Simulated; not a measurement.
Records of electronic-structure calculations. Some values are withheld and marked by numbers in brackets.

**GdNi: which magnetic order is lowest**

It takes space group Cmcm (No. 63, orthorhombic). The conventional cell has a = 3.778 Å, b = 10.365 Å, c = 4.221 Å, α = 90.00°, β = 90.00°, γ = 90.00°. Nearest to Gd lie 7 Ni at 2.90 to 2.99 Å. Nearest to Ni lie 2 Ni at 2.58 Å and 7 Gd at 2.90 to 2.99 Å. Farther neighbours are not listed.

* method: PBEsol with U = 6 eV on Gd f; plane-wave spin-polarised DFT, collinear, default PAW files, self-consistent single point (and 2 further levels or steps)
* program: unnamed code
* settings of one run: cutoff 420 eV, 10×10×8 k-mesh, Fermi-Dirac occupations, smearing width 0.15 eV, start orbitals atoms
* cost: 6 runs, 28 min in all on 2 threads of Arm Neoverse V2, shared host (the runs of this entry)
* notes: In doubt: couplings from runs with rigid moments are approximate, which bears on exchange couplings and what follows from them. Functional: PBEsol with U = 6 eV on Gd f. The cell is a database entry; whether it is the phase that this substance takes at low temperature was not checked, so the results belong to this structure alone. The 4f shell is half filled, so it carries no orbital moment to first order.
* lowest state found: ferromagnetic (initial ferro ++++)
* largest site moment in that state: [1]
* net moment a cell in that state: 14.6 μB
* next state: antiferromagnetic, 15.5 meV a magnetic atom higher

Q: Give the missing entries.

[1] largest site moment in that state (GdNi): 7.12 μB. Of the runs that finished, the ferromagnetic state from the start «ferro ++++» lies lowest, with moments up to 7.12 μB, 16 meV a magnetic atom below the next, an antiferromagnetic state.

[Hosts, paths, dates, database ids (printed as entryN), source tags and the programs' standing remarks are cut or masked in the printed files.]

[Where a cell is said to come from a database of computed structures, the database is the Materials Project.]
